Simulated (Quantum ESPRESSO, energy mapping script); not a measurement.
# Spin model of NaNiO2 from collinear orders (strain in the xy plane -2 %), part 2 of 2

Aim: the exchange couplings of NaNiO2 from the energies of a few collinear orders, and the ordering temperature that they give.

PBE with U = 6 eV on Ni d, ortho-atomic projectors; plane waves, U on orthogonalised atomic orbitals unless named otherwise, collinear spin, no spin–orbit coupling.

So far. Step 4 (Parallel start in cell B (8 atoms)): The run ends ferromagnetic. For each magnetic atom its energy differs from the parallel run of the first cell by 0.32 meV, an error that one common reference would have brought in. Step 5 (Compensated +− start in cell B (8 atoms)): The run ends antiferromagnetic, 4.50 meV a magnetic atom below the parallel order of its cell, a difference that unlike orbital or electronic states can set, not exchange alone.

## (6) Order 5: parallel, cell C of 8 atoms

Level of this step: PBE with U = 6 eV on Ni d, ortho-atomic projectors, GBRV potentials (Quantum ESPRESSO).

A new cell needs its own zero of energy.

This run holds the same structure in another cell (b 5.223 → 2.964 Å, c 5.576 → 10.563 Å, α 110.1 → 96.6°, γ 90.0 → 118.2°).

Contents of pw.in:

```
&control
  calculation = 'scf'
  prefix = 'pw'
  outdir = './tmp/'
  pseudo_dir = './pseudo/'
  verbosity = 'low'
/
&system
  ibrav = 0
  nat = 8
  ntyp = 3
  ecutwfc = 45
  ecutrho = 360
  nbnd = 55
  occupations = 'smearing'
  smearing = 'fd'
  degauss = 0.00367493
  nspin = 2
  starting_magnetization(1) = 0.1111
/
&electrons
  conv_thr = 2.0e-08
  electron_maxstep = 120
  mixing_beta = 0.3
  mixing_mode = 'plain'
/
ATOMIC_SPECIES
  Ni 58.6934 Ni.upf
  Na 22.9898 Na.upf
  O 15.9990 O.upf
CELL_PARAMETERS angstrom
  0.00000000 2.80280000 0.00000000
  2.61170000 -1.40140000 0.00000000
  -1.38638785 0.00000000 -10.47199508
ATOMIC_POSITIONS crystal
  Ni 0.50000000 0.00000000 0.50000000
  Ni 0.00000000 0.00000000 0.00000000
  Na 0.75000000 0.50000000 0.25000000
  Na 0.25000000 0.50000000 0.75000000
  O 0.38050000 0.76100000 0.10250000
  O 0.88050000 0.76100000 0.60250000
  O 0.11950000 0.23900000 0.39750000
  O 0.61950000 0.23900000 0.89750000
K_POINTS automatic
  8 8 2 0 0 0
HUBBARD {ortho-atomic}
U Ni-3d 6
```

The run is started by

```
> OMP_NUM_THREADS=1 mpirun -n 8 pw.x -nk 8 -in pw.in > pw.out
```

Output:

```text
[banner, memory and clock lines left out]
Program PWSCF v.7.5 starts
[...]
unit-cell volume          =     517.2987 (a.u.)^3
     number of atoms/cell      =            8
[...]
number of electrons       =        78.00
     number of Kohn-Sham states=           55
     kinetic-energy cutoff     =      45.0000  Ry
     charge density cutoff     =     360.0000  Ry
[...]
The total energy is F=E-TS. E is the sum of the following terms:
     one-electron contribution =    -681.74199955 Ry
     hartree contribution      =     380.20931828 Ry
     xc contribution           =    -129.26284370 Ry
     ewald contribution        =    -575.66003161 Ry
     Hubbard energy            =       0.28939741 Ry
     total magnetization       =     2.00 Bohr mag/cell
     absolute magnetization    =     2.75 Bohr mag/cell
     convergence has been achieved in  21 iterations
[key lines of the parts left out:]
!    total energy              =   -1006.16632418 Ry
the Fermi energy is     9.4998 ev
```

Run time: 3.3 min. Hardware: 8 MPI ranks of Arm Neoverse N1, shared host; peak memory 1.1 GiB; 18 min of CPU time.

The run ends ferromagnetic. For each magnetic atom its energy differs from the parallel run of the first cell by 0.25 meV, an error that one common reference would have brought in.

## (7) Order 6: compensated +−, cell C of 8 atoms

This order reverses 0 of the 2 neighbours at 2.80 Å, 0 of the 4 neighbours at 2.96 Å and 4 of the 4 neighbours at 5.46 Å, counted for an average magnetic atom.

Edit pw.in of step 6 so:

```diff
@@ -10,6 +10,6 @@
   nat = 8
-  ntyp = 3
+  ntyp = 4
   ecutwfc = 45
   ecutrho = 360
-  nbnd = 55
+  nbnd = 52
   occupations = 'smearing'
@@ -19,2 +19,3 @@
   starting_magnetization(1) = 0.1111
+  starting_magnetization(2) = -0.1111
 /
@@ -27,3 +28,4 @@
 ATOMIC_SPECIES
-  Ni 58.6934 Ni.upf
+  Ni1 58.6934 Ni.upf
+  Ni2 58.6934 Ni.upf
   Na 22.9898 Na.upf
@@ -35,4 +37,4 @@
 ATOMIC_POSITIONS crystal
-  Ni 0.50000000 0.00000000 0.50000000
-  Ni 0.00000000 0.00000000 0.00000000
+  Ni1 0.50000000 0.00000000 0.50000000
+  Ni2 0.00000000 0.00000000 0.00000000
   Na 0.75000000 0.50000000 0.25000000
@@ -46,2 +48,3 @@
 HUBBARD {ortho-atomic}
-U Ni-3d 6
+U Ni1-3d 6
+U Ni2-3d 6
```

Output:

```text
[banner, memory and clock lines left out]
Program PWSCF v.7.5 starts
[...]
unit-cell volume          =     517.2987 (a.u.)^3
     number of atoms/cell      =            8
[...]
number of electrons       =        78.00
     number of Kohn-Sham states=           52
     kinetic-energy cutoff     =      45.0000  Ry
     charge density cutoff     =     360.0000  Ry
[...]
The total energy is F=E-TS. E is the sum of the following terms:
     one-electron contribution =    -681.73866525 Ry
     hartree contribution      =     380.20402609 Ry
     xc contribution           =    -129.26165835 Ry
     ewald contribution        =    -575.66003161 Ry
     Hubbard energy            =       0.29030678 Ry
     total magnetization       =     0.00 Bohr mag/cell
     absolute magnetization    =     2.73 Bohr mag/cell
     convergence has been achieved in  24 iterations
[key lines of the parts left out:]
!    total energy              =   -1006.16613952 Ry
the Fermi energy is     9.5358 ev
```

The job ended after 3.7 min (8 MPI ranks; peak memory 1.2 GiB).

The run ends antiferromagnetic, 1.09 meV a magnetic atom above the parallel order of its cell, a difference that unlike orbital or electronic states can set, not exchange alone.

## (8) Order 7: parallel, cell D of 8 atoms

A new cell needs its own zero of energy.

This run holds the same structure in another cell (a 2.803 → 2.964 Å, b 2.964 → 4.949 Å, c 10.563 → 5.464 Å, α 96.6 → 106.5°, β 90.0 → 90.5°, γ 118.2 → 93.6°).

Contents of pw.in:

```
&control
  calculation = 'scf'
  prefix = 'pw'
  outdir = './tmp/'
  pseudo_dir = './pseudo/'
  verbosity = 'low'
/
&system
  ibrav = 0
  nat = 8
  ntyp = 3
  ecutwfc = 45
  ecutrho = 360
  nbnd = 55
  occupations = 'smearing'
  smearing = 'fd'
  degauss = 0.00367493
  nspin = 2
  starting_magnetization(1) = 0.1111
/
&electrons
  conv_thr = 2.0e-08
  electron_maxstep = 120
  mixing_beta = 0.3
  mixing_mode = 'plain'
/
ATOMIC_SPECIES
  Ni 58.6934 Ni.upf
  Na 22.9898 Na.upf
  O 15.9990 O.upf
CELL_PARAMETERS angstrom
  -2.61170000 1.40140000 0.00000000
  2.61170000 4.20420000 0.00000000
  -0.69319392 -1.40140000 -5.23599754
ATOMIC_POSITIONS crystal
  Ni 0.50000000 0.50000000 0.00000000
  Ni 0.00000000 0.00000000 0.00000000
  Na 0.00000000 0.50000000 0.50000000
  Na 0.50000000 0.00000000 0.50000000
  O 0.48050000 0.24150000 0.20500000
  O 0.98050000 0.74150000 0.20500000
  O 0.51950000 0.75850000 0.79500000
  O 0.01950000 0.25850000 0.79500000
K_POINTS automatic
  7 5 4 0 0 0
HUBBARD {ortho-atomic}
U Ni-3d 6
```

Output:

```text
[banner, memory and clock lines left out]
Program PWSCF v.7.5 starts
[...]
unit-cell volume          =     517.2987 (a.u.)^3
     number of atoms/cell      =            8
[...]
number of electrons       =        78.00
     number of Kohn-Sham states=           55
     kinetic-energy cutoff     =      45.0000  Ry
     charge density cutoff     =     360.0000  Ry
[...]
The total energy is F=E-TS. E is the sum of the following terms:
     one-electron contribution =    -681.74235080 Ry
     hartree contribution      =     380.20968054 Ry
     xc contribution           =    -129.26286783 Ry
     ewald contribution        =    -575.66003159 Ry
     Hubbard energy            =       0.28939690 Ry
     total magnetization       =     2.00 Bohr mag/cell
     absolute magnetization    =     2.75 Bohr mag/cell
     convergence has been achieved in  21 iterations
[key lines of the parts left out:]
!    total energy              =   -1006.16632859 Ry
the Fermi energy is     9.5068 ev
```

Wall time 5.2 min (8 MPI ranks); peak memory 1.3 GiB.

The run ends ferromagnetic. For each magnetic atom its energy differs from the parallel run of the first cell by 0.19 meV, an error that one common reference would have brought in.

## (9) Run 8 (compensated +−; cell D, 8 atoms)

This order reverses 2 of the 2 neighbours at 2.80 Å, 2 of the 4 neighbours at 2.96 Å and 2 of the 4 neighbours at 5.46 Å, counted for an average magnetic atom.

Edit pw.in of step 8 so:

```diff
@@ -10,6 +10,6 @@
   nat = 8
-  ntyp = 3
+  ntyp = 4
   ecutwfc = 45
   ecutrho = 360
-  nbnd = 55
+  nbnd = 52
   occupations = 'smearing'
@@ -19,2 +19,3 @@
   starting_magnetization(1) = 0.1111
+  starting_magnetization(2) = -0.1111
 /
@@ -27,3 +28,4 @@
 ATOMIC_SPECIES
-  Ni 58.6934 Ni.upf
+  Ni1 58.6934 Ni.upf
+  Ni2 58.6934 Ni.upf
   Na 22.9898 Na.upf
@@ -35,4 +37,4 @@
 ATOMIC_POSITIONS crystal
-  Ni 0.50000000 0.50000000 0.00000000
-  Ni 0.00000000 0.00000000 0.00000000
+  Ni1 0.50000000 0.50000000 0.00000000
+  Ni2 0.00000000 0.00000000 0.00000000
   Na 0.00000000 0.50000000 0.50000000
@@ -46,2 +48,3 @@
 HUBBARD {ortho-atomic}
-U Ni-3d 6
+U Ni1-3d 6
+U Ni2-3d 6
```

Output:

```text
[banner, memory and clock lines left out]
Program PWSCF v.7.5 starts
[...]
unit-cell volume          =     517.2987 (a.u.)^3
     number of atoms/cell      =            8
[...]
number of electrons       =        78.00
     number of Kohn-Sham states=           52
     kinetic-energy cutoff     =      45.0000  Ry
     charge density cutoff     =     360.0000  Ry
[...]
The total energy is F=E-TS. E is the sum of the following terms:
     one-electron contribution =    -681.73106033 Ry
     hartree contribution      =     380.19164601 Ry
     xc contribution           =    -129.25877371 Ry
     ewald contribution        =    -575.66003159 Ry
     Hubbard energy            =       0.29244997 Ry
     total magnetization       =    -0.00 Bohr mag/cell
     absolute magnetization    =     2.71 Bohr mag/cell
     convergence has been achieved in  26 iterations
[key lines of the parts left out:]
!    total energy              =   -1006.16584412 Ry
the Fermi energy is     9.4742 ev
```

Run time: 6.3 min. Hardware: 8 MPI ranks; peak memory 1.3 GiB.

The run ends antiferromagnetic, 3.02 meV a magnetic atom above the parallel order of its cell, a difference that unlike orbital or electronic states can set, not exchange alone.

## (10) The fit

Each energy difference is a sum of couplings weighted by the pairs that the order reverses. A few near shells are fitted to the differences by least squares. Energies are those extrapolated to zero occupation width, not the free energies F.

Energies from the parallel order of the same cell:

| order | atoms | energy (meV a magnetic atom) | moments (μB) | moments kept as typed | opposed neighbours at 2.80, 2.96, 5.46 Å |
| --- | --- | --- | --- | --- | --- |
| parallel in cell A | 8 | 0.00 | 1.07 | yes | 0, 0, 0 |
| compensated +− in cell A | 8 | 4.14 | 1.05 | yes | 2, 2, 2 |
| parallel in cell B | 8 | 0.00 | 1.07 | yes | 0, 0, 0 |
| compensated +− in cell B | 8 | -4.50 | 1.08 | yes | 0, 4, 4 |
| parallel in cell C | 8 | 0.00 | 1.07 | yes | 0, 0, 0 |
| compensated +− in cell C | 8 | 1.09 | 1.07 | yes | 0, 0, 4 |
| parallel in cell D | 8 | 0.00 | 1.07 | yes | 0, 0, 0 |
| compensated +− in cell D | 8 | 3.02 | 1.05 | yes | 2, 2, 2 |

Fitted to E = −Σ J e·e over ordered pairs of unit vectors (J > 0 favours parallel moments):

```
 pair  distance (Å)  neighbours  J (meV)
Ni–Ni          2.80           2     1.46
Ni–Ni          2.96           4   -0.699
Ni–Ni          5.46           4    0.137
```

## (11) Summary of results

```json
{
  "couplings": "not to be trusted"
}
```

What this shows: The warning signs here (open shells started apart) can come from unlike orbital states, and these open shells were not started from one set of occupation matrices, so the fitted couplings are not taken as the crystal's.

[Logs and program files are shortened in this print: banners, set-up blocks, solver, clock and traceback lines can be left out without a mark of their own.]

[Logs are printed without paths, hosts, clocks, repeated set-up lines and the standing remarks that a program may print on its own settings, such as how far it seeks lower states.]

[Hosts, paths, dates, database ids (printed as entryN), source tags and the programs' standing remarks are cut or masked in the printed files.]

[Where a cell is said to come from a database of computed structures, the database is the Materials Project.]
